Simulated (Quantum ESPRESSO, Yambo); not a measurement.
# Excitons of PbSe (Clausthalite): kernels and approximations, part 3 of 4

Aim: the absorption spectrum of PbSe (Clausthalite) with electron-hole interaction, and what each part of the kernel does.

Quantum ESPRESSO 7.5 and Yambo 5.3.0; PBE and many-body steps on it, plane waves. Known limits of the many-body steps: not at the basis limit; model gap, bands may invert with spin-orbit coupling; mesh may overstate the screening; no spin-orbit coupling; coarse k mesh; bindings not settled in the k mesh.

So far. Step 8 (Triplet (no exchange term)): The lowest triplet lies at 0.294 eV; without spin-orbit coupling triplets are dark, so no spectrum is read. Step 9 (Empty states on the mesh, 6×6×6 mesh, 36 bands): On this mesh the gap is 0.298 eV.

### Step 11. k mesh (6×6×6)

This step: Bethe-Salpeter equation on PBE with a scissors shift, plane waves, norm-conserving pseudopotentials.

Contents of bse6.in:

```
optics
bss
bse
em1s
dipoles
rim_cut
RandQpts= 1000000
RandGvec= 1 RL
Chimod= "HARTREE"
BSKmod= "SEX"
BSEmod= "resonant"
BSSmod= "d"
BSENGexx= 20 Ry
BSENGBlk= 4 Ry
% BSEQptR
 1 | 1 |
%
% BSEBands
 21 | 27 |
%
% BEnRange
 0 | 3 | eV
%
% BDmRange
 0.1 | 0.1 | eV
%
BEnSteps= 61
% BLongDir
 1 | 0 | 0 |
%
% BndsRnXs
 14 | 36 |
%
NGsBlkXs= 4 Ry
% LongDrXs
 1 | 1 | 1 |
%
% KfnQP_E
 0.024 | 1.0 | 1.0 |
%
WRbsWF
FFTGvecs= 47 Ry
```

On the command line:

```
> OMP_NUM_THREADS=1 mpirun -n 4 yambo -F bse6.in -J bse6 -C bse6 > bse6.log
```

Output:

```text
 Yambo, version 5.3.0

 [02] CORE Variables Setup
 =========================

  [... cell, symmetries and grids as in the set-up ...]

  [02.05] Energies & Occupations
  ==============================

  [X] === General ===
  [X] Electronic Temperature                        :  0.000000  0.000000 [eV K]
  [X] Bosonic    Temperature                        :  0.000000  0.000000 [eV K]
  [X] Finite Temperature mode                       : no
  [X] El. density                                   :  0.80221E+24 [cm-3]
  [X] Fermi Level                                   :  10.89615 [eV]

  [X] === Gaps and Widths ===
  [X] Conduction Band Min                           :  0.297511 [eV]
  [X] Valence Band Max                              :  0.000000 [eV]
  [X] Filled Bands                                  :  23
  [X] Empty Bands                                   :   24   36
  [X] Direct Gap                                    :  0.297511 [eV]
  [X] Direct Gap localized at k                     :   4
  [X] Indirect Gap                                  :  0.297511 [eV]
  [X] Indirect Gap between kpts                     :   4   4
  [X] Last valence band width                       :  3.231584 [eV]
  [X] 1st conduction band width                     :  4.417137 [eV]

 [03] Transferred momenta grid and indexing
 ==========================================

 [BZ sampling] Q-grid is User defined and/or read from the database

 IBZ Q-points                                      :  16
 BZ  Q-points                                      :  216

 K/Q-points units:
 rlu = crystal or reduced units; cc = cartesian coordinates; iku = interal k-units

 Q [ 1]         [rlu]:  0.000000  0.000000  0.000000
 Q [ 2]         [rlu]:  0.89685E-17 -0.18787E-16  0.16667
[...]
X matrix size                                    :   65
  X band range                                     :   14   36
  X e/h energy range                               : -1.000000 -1.000000 [eV]
  X Time ordering                                  : T
  X Hxc Kernel                                     : HARTREE
  X Drude frequency                                :  0.000000  0.000000
  X poles                                          :  100.0000 [o/o]
  RL vectors in the sum                            :  2109
  [r,Vnl] included                                 : yes
  Field direction                                  :  0.577350E-5  0.577350E-5  0.577350E-5
  BZ energy Double Grid                            : no
  BZ energy DbGd points                            : 0
  BZ Q point size factor                           : -1.000000
  X Optical Averaged directions                    : none

 [08] Bethe Salpeter Equation driver
 ===================================

  [08.01] Bethe Salpeter Equation @q1
  ===================================

   [08.01.01] Transition pre-analysis @q1
   ======================================

   [08.01.02] Transition Groups build-up @q1
   =========================================

   [BSK] Transition groups (total):   32
   [BSK] Size (resonant):  2592
   [BSK]         (total):  2592
   [BSK] N. of matrices :  1

   [08.01.03] Loading Dipoles @q1
   ==============================

   [08.01.04] Independent Particles properties @q1
   ===============================================

   ==========================================================

   [BSE] Exchange components :   609
   [BSE] Correlation components :    65   385

    [08.01.05.01] Screened interaction header I/O
    =============================================

    [08.01.05.02] Main kernel loop
    ==============================

    [08.01.05.03] Wave-Function Phases
    ==================================

    [BSE] WF phases found       :  41.64807 [o/o]

   [08.01.06] BSE solver(s) @q1
   ============================

   [08.01.07] Diago Solver @q1
   ===========================

 [11] Game Over & Game summary
```

Numbers from this step:

* transitions in the window: 2592
* direct gap of the transition levels: 0.3215 eV
* lowest state: 0.2935 eV
* first strong exciton (over a fiftieth of the strongest listed): 0.2945 eV
* binding of the lowest state below the direct gap: 0.02806 eV
* Coulomb term of one mesh cell: 0.04919 eV

The binding is 0.57 times the screened Coulomb term of one mesh cell (0.05 eV), so it is not shown settled.

The lowest state lies at 0.293 eV, 0.028 eV under the direct gap.

Field along x; broadening 0.1 eV; transition window only. Limits: finite bands, cutoff and mesh; mesh may overstate the screening; no spin-orbit coupling; exciton not shown settled in the k mesh. ε₂ against photon energy; read off at these points:

```
photon energy (eV)   BSE  no electron-hole interaction
              0.00  5.00                          4.05
              0.10  9.71                          7.48
              0.15  14.8                          11.0
              0.25  37.4                          28.2
              0.30  44.6                          40.5
              0.40  21.6                          26.4
              0.50  9.20                          10.6
              0.55  6.66                          7.35
              0.65  4.15                          4.26
              0.75  3.10                          2.97
              0.80  2.82                          2.63
              0.90  2.56                          2.24
              0.95  2.54                          2.16
              1.05  2.68                          2.14
              1.15  3.07                          2.31
              1.20  3.40                          2.48
              1.30  4.48                          3.05
              1.40  6.63                          4.16
              1.45  8.56                          5.12
              1.55  16.9                          8.91
              1.60  25.9                          12.9
              1.70  50.8                          29.3
              1.80  41.8                          35.3
              1.85  31.0                          30.7
              1.95  17.6                          16.7
              2.05  17.2                          11.7
              2.10  19.8                          12.2
              2.20  22.2                          13.4
              2.25  26.8                          13.9
              2.35  56.1                          22.0
              2.40  70.2                          32.6
              2.45  60.5                          47.9
              2.50  44.3                          54.3
              2.60  37.8                          36.0
              2.70  48.9                          44.5
              2.75  40.2                          53.9
              2.85  29.8                          43.4
              2.90  26.6                          41.1
              3.00  16.1                          36.7
```

The program warns that the window of bands cuts a degenerate level, which breaks the symmetry of states and spectrum.

### Step 12. Triplet (no exchange term)

bse7.in, as its differences from bse6.in of step 11:

```diff
@@ -12,3 +12,3 @@
 BSSmod= "d"
-BSENGexx= 20 Ry
+BSENGexx= 1 RL
 BSENGBlk= 4 Ry
```

On the command line:

```
> OMP_NUM_THREADS=1 mpirun -n 4 yambo -F bse7.in -J bse7,bse6_W -C bse7 > bse7.log
```

Output:

```text
 Yambo, version 5.3.0

 [02] CORE Variables Setup
 =========================

  [... cell, symmetries and grids as in the set-up ...]

  [02.05] Energies & Occupations
  ==============================

  [X] === General ===
  [X] Electronic Temperature                        :  0.000000  0.000000 [eV K]
  [X] Bosonic    Temperature                        :  0.000000  0.000000 [eV K]
  [X] Finite Temperature mode                       : no
  [X] El. density                                   :  0.80221E+24 [cm-3]
[...]
[06] Dipoles
 ============

  [06.01] Setup: observables and procedures
  =========================================

  [WARNING] [r,Vnl^pseudo] included in position and velocity dipoles.

  [WARNING] In case H contains other non local terms, these are neglected

 [07] Static Dielectric Matrix
 =============================

    [08.01.05.02] Main kernel loop
    ==============================

    [08.01.05.03] Wave-Function Phases
    ==================================

    [BSE] WF phases found       :  41.64807 [o/o]

   [08.01.06] BSE solver(s) @q1
   ============================

   [08.01.07] Diago Solver @q1
   ===========================

 [11] Game Over & Game summary
```

The lowest triplet lies at 0.285 eV; without spin-orbit coupling triplets are dark, so no spectrum is read.

The program warns that the window of bands cuts a degenerate level, which breaks the symmetry of states and spectrum.

### Step 13. Empty states on the mesh, 8×8×8 mesh, 36 bands

This step: Quantum ESPRESSO 7.5; DFT, PBE, plane waves, norm-conserving pseudopotentials.

Contents of pw.in:

```
&control
  calculation = 'nscf'
  prefix = 'x'
  outdir = 'o'
  pseudo_dir = 'pseudo'
/
&system
  ibrav = 0
  nat = 2
  ntyp = 2
  ecutwfc = 104.0
  nbnd = 36
  force_symmorphic = .true.
/
&electrons
  conv_thr = 1e-9
  electron_maxstep = 80
  diago_full_acc = .true.
  diago_thr_init = 5e-6
/
ATOMIC_SPECIES
  Pb 207.2 Pb.upf
  Se 78.971 Se.upf
CELL_PARAMETERS angstrom
  -0.0000000000 3.0606500000 3.0606500000
  3.0606500000 -0.0000000000 3.0606500000
  3.0606500000 3.0606500000 -0.0000000000
ATOMIC_POSITIONS crystal
  Pb 0.0000000000 0.0000000000 0.0000000000
  Se 0.5000000000 0.5000000000 0.5000000000
K_POINTS automatic
  8 8 8 0 0 0
```

On the command line:

```
> OMP_NUM_THREADS=1 mpirun -n 4 pw.x -nk 4 -in pw.in > pw.out
```

Output:

```text
[banner, memory and clock lines left out]
Program PWSCF v.7.5 starts

     Atomic positions and unit cell read from directory:
     o/x.save/

     Message from routine setup:
     using ibrav=0 with symmetry is DISCOURAGED, use correct ibrav instead

     G-vector sticks info

     bravais-lattice index     =            0
     lattice parameter (alat)  =       8.1795  a.u.
     unit-cell volume          =     386.9614 (a.u.)^3
     number of atoms/cell      =            2
     number of atomic types    =            2
     number of electrons       =        46.00
[...]
20.8414  29.2096  29.5462  29.5462

          k = 0.1768 0.1768-0.1768 (  6916 PWs)   bands (ev):

  -196.7043-136.1826-136.1826-136.1826-128.8480 -70.5359 -70.5359 -70.5359
[...]
-5.9271  -5.9271  -2.2558   3.3257   9.1797   9.1797   9.8502  13.0622
    13.8138  13.8138  17.4407  18.6377  18.6377  22.1150  22.8295  22.8295
    23.2172  26.8760  26.9091  26.9091

          k = 0.2652 0.2652-0.2652 (  6937 PWs)   bands (ev):

     [... further k-points ...]

     highest occupied, lowest unoccupied level (ev):    10.8961   11.1937

     XML data file, pseudopotentials, collected wavefunctions
```

The job ended after 11 s (4 MPI ranks; peak memory 0.32 GiB).

Numbers from this step:

| Item | Value |
| --- | --- |
| gap | 0.2975 eV |
| k of the valence top | 0, 0, -0.5 |
| k of the conduction bottom | 0, 0, -0.5 |
| least direct gap | 0.2975 eV |
| k points computed | 29 |
| lowest point of the top converged band, above the valence top | 15.01 eV |

On this mesh the gap is 0.298 eV.

### Step 14. Conversion and set-up

This step: Yambo 5.3.0; conversion and set-up on PBE, plane waves, norm-conserving pseudopotentials.

On the command line:

```
> (cd o/x.save; p2y > p2y.log; mv SAVE ../..); yambo > setup.log
```

Output:

```text
 Yambo, version 5.3.0

 [02] CORE Variables Setup
 =========================

  [02.01] Unit cells
  ==================

  Cell kind             :  FCC
  Atoms in the cell     :  Pb  Se
  number of Pb atoms    :  1
  number of Se atoms    :  1

  List of atomic masses
  Mass of Pb    :  207.2000
  Mass of Se    :  78.97100

  List of atomic coordinates    : [cc]
  Pb1       :  0.000000  0.000000  0.000000  order 1
  Se1       :  5.783790  5.783790  5.783790  order 2

  Alat factors          :  5.783790  5.783790  5.783790 [a.u.]
  Direct lattice volume :  386.9614 [a.u.]
[...]
Q [ 1]         [rlu]:  0.000000  0.000000  0.000000
 Q [ 2]         [rlu]: -0.25789E-17 -0.25789E-17  0.12500
 Q [ 3]         [rlu]: -0.51579E-17 -0.51579E-17  0.25000
[...]
Q [ 8]         [rlu]:  0.22598E-16  0.12500      0.37500
 Q [ 9]         [rlu]:  0.20019E-16  0.12500      0.50000
 Q [10]         [rlu]:  0.10316E-16  0.12500     -0.37500
     [... 17 further rows ...]
 Q [28]         [rlu]:  0.125000 -0.500000 -0.375000
 Q [29]         [rlu]:  0.250000 -0.500000 -0.250000

  [03.01] X indexes
  =================

   [03.01.01] Sigma indexes
   ========================

 [06] Game Over & Game summary
```

### Step 15. k mesh (8×8×8)

This step: Bethe-Salpeter equation on PBE with a scissors shift, plane waves, norm-conserving pseudopotentials.

bse9.in, as its differences from bse7.in of step 12:

```diff
@@ -12,3 +12,3 @@
 BSSmod= "d"
-BSENGexx= 1 RL
+BSENGexx= 20 Ry
 BSENGBlk= 4 Ry
@@ -18,3 +18,3 @@
 % BSEBands
- 21 | 27 |
+ 21 | 25 |
 %
```

On the command line:

```
> OMP_NUM_THREADS=1 mpirun -n 4 yambo -F bse9.in -J bse9 -C bse9 > bse9.log
```

Output:

```text
 Yambo, version 5.3.0

 [02] CORE Variables Setup
 =========================

  [... cell, symmetries and grids as in the set-up ...]

  [02.05] Energies & Occupations
  ==============================

  [X] === General ===
  [X] Electronic Temperature                        :  0.000000  0.000000 [eV K]
  [X] Bosonic    Temperature                        :  0.000000  0.000000 [eV K]
  [X] Finite Temperature mode                       : no
  [X] El. density                                   :  0.80221E+24 [cm-3]
[...]
[08.01.04] Independent Particles properties @q1
   ===============================================

   ==========================================================

   [BSE] Exchange components :   609
   [BSE] Correlation components :    65   385

    [08.01.05.01] Screened interaction header I/O
    =============================================

    [08.01.05.02] Main kernel loop
    ==============================

    [08.01.05.03] Wave-Function Phases
    ==================================

    [BSE] WF phases found       :  49.46839 [o/o]

   [08.01.06] BSE solver(s) @q1
   ============================

   [08.01.07] Diago Solver @q1
   ===========================

 [11] Game Over & Game summary
```

This step gave:

```yaml
transitions_in_the_window: 3072
direct_gap_of_the_transition_levels: 0.3215 eV
lowest_state: 0.2858 eV
first_strong_exciton_over_a_fiftieth_of_the_strongest_listed: 0.2862 eV
binding_of_the_lowest_state_below_the_direct_gap: 0.03576 eV
coulomb_term_of_one_mesh_cell: 0.05086 eV
```

The binding is 0.70 times the screened Coulomb term of one mesh cell (0.05 eV), so it is not shown settled.

The lowest state lies at 0.286 eV, 0.036 eV under the direct gap.

Field along x; broadening 0.1 eV; transition window only. Limits: finite bands, cutoff and mesh; mesh may overstate the screening; no spin-orbit coupling; exciton not shown settled in the k mesh. Table of ε₂ by photon energy; read off at these points:

```
photon energy (eV)   BSE  no electron-hole interaction
              0.00  2.47                          1.91
              0.10  4.67                          3.38
              0.20  11.3                          7.56
              0.30  19.0                          17.4
              0.40  8.83                          11.5
              0.50  4.13                          4.81
              0.60  2.62                          2.69
              0.70  2.08                          1.93
              0.85  1.96                          1.60
              0.95  2.15                          1.63
              1.05  2.58                          1.82
              1.15  3.40                          2.22
              1.25  5.12                          3.02
              1.35  9.48                          4.86
              1.45  19.5                          9.77
              1.55  21.4                          14.1
              1.65  28.1                          17.7
              1.75  22.8                          19.9
              1.85  15.0                          12.8
              1.95  15.3                          9.31
              2.05  26.0                          11.2
              2.15  52.8                          20.1
              2.20  57.7                          28.3
              2.30  49.2                          31.3
              2.40  79.4                          34.1
              2.45  84.5                          46.7
              2.50  67.8                          65.5
              2.60  35.2                          80.9
              2.70  22.4                          51.7
              2.80  14.6                          34.9
              2.90  11.1                          20.6
              3.00  9.66                          16.9
```

The window of bands is narrower than in the first exciton run, so this row is not like for like with it.

The program warns that the window of bands cuts a degenerate level, which breaks the symmetry of states and spectrum.

### Step 16. Triplet (no exchange term)

bse10.in, as its differences from bse9.in of step 15:

```diff
@@ -12,3 +12,3 @@
 BSSmod= "d"
-BSENGexx= 20 Ry
+BSENGexx= 1 RL
 BSENGBlk= 4 Ry
```

On the command line:

```
> OMP_NUM_THREADS=1 mpirun -n 4 yambo -F bse10.in -J bse10,bse9_W -C bse10 > bse10.log
```

Output:

```text
 Yambo, version 5.3.0

 [02] CORE Variables Setup
 =========================

  [... cell, symmetries and grids as in the set-up ...]

  [02.05] Energies & Occupations
  ==============================

  [X] === General ===
  [X] Electronic Temperature                        :  0.000000  0.000000 [eV K]
  [X] Bosonic    Temperature                        :  0.000000  0.000000 [eV K]
  [X] Finite Temperature mode                       : no
  [X] El. density                                   :  0.80221E+24 [cm-3]
[...]
[06] Dipoles
 ============

  [06.01] Setup: observables and procedures
  =========================================

  [WARNING] [r,Vnl^pseudo] included in position and velocity dipoles.

  [WARNING] In case H contains other non local terms, these are neglected

 [07] Static Dielectric Matrix
 =============================

    [08.01.05.02] Main kernel loop
    ==============================

    [08.01.05.03] Wave-Function Phases
    ==================================

    [BSE] WF phases found       :  49.46839 [o/o]

   [08.01.06] BSE solver(s) @q1
   ============================

   [08.01.07] Diago Solver @q1
   ===========================

 [11] Game Over & Game summary
```

The lowest triplet lies at 0.282 eV; without spin-orbit coupling triplets are dark, so no spectrum is read.

The program warns that the window of bands cuts a degenerate level, which breaks the symmetry of states and spectrum.

### Step 17. Empty states on the mesh, 10×10×10 mesh, 36 bands

This step: Quantum ESPRESSO 7.5; DFT, PBE, plane waves, norm-conserving pseudopotentials.

Edit pw.in of step 13 so:

```diff
@@ -31,2 +31,2 @@
 K_POINTS automatic
-  8 8 8 0 0 0
+  10 10 10 0 0 0
```

On the command line:

```
> OMP_NUM_THREADS=1 mpirun -n 4 pw.x -nk 4 -in pw.in > pw.out
```

Output:

```text
[banner, memory and clock lines left out]
Program PWSCF v.7.5 starts

     Atomic positions and unit cell read from directory:
     o/x.save/

     Message from routine setup:
     using ibrav=0 with symmetry is DISCOURAGED, use correct ibrav instead

     G-vector sticks info

     bravais-lattice index     =            0
     lattice parameter (alat)  =       8.1795  a.u.
     unit-cell volume          =     386.9614 (a.u.)^3
     number of atoms/cell      =            2
     number of atomic types    =            2
     number of electrons       =        46.00
[...]
20.5347  29.7074  30.0353  30.0353

          k = 0.1414 0.1414-0.1414 (  6934 PWs)   bands (ev):

  -196.7043-136.1826-136.1826-136.1826-128.8480 -70.5359 -70.5359 -70.5359
[...]
-5.9322  -5.9322  -2.4054   3.6974   9.1233   9.1233   9.6200  13.6293
    14.2554  14.2554  17.2734  18.2342  18.2342  21.3255  21.9703  21.9703
    22.1468  27.6940  27.9570  27.9570

          k = 0.2121 0.2121-0.2121 (  6913 PWs)   bands (ev):

     [... further k-points ...]

     highest occupied, lowest unoccupied level (ev):    10.8961   11.1937

     XML data file, pseudopotentials, collected wavefunctions
```

Run time: 17 s. Hardware: 4 MPI ranks; peak memory 0.32 GiB; 66 s of CPU time.

This step gave:

| Property | Result |
| --- | --- |
| gap | 0.2975 eV |
| k of the valence top | 0, 0, -0.5 |
| k of the conduction bottom | 0, 0, -0.5 |
| least direct gap | 0.2975 eV |
| k points computed | 47 |
| lowest point of the top converged band, above the valence top | 15.02 eV |

On this mesh the gap is 0.298 eV.

[end of part 3 of 4]

[Paths, hosts, dates, memory and timing lines, banners, echoed tables and standing remarks are left out of the program output.]

[Logs are printed without paths, hosts, clocks, repeated set-up lines and the standing remarks that a program may print on its own settings, such as how far it seeks lower states.]

[Runs of the session that timed out or met a known fault of the program may be left out.]

[Hosts, paths, dates, database ids (printed as entryN), source tags and the programs' standing remarks are cut or masked in the printed files.]
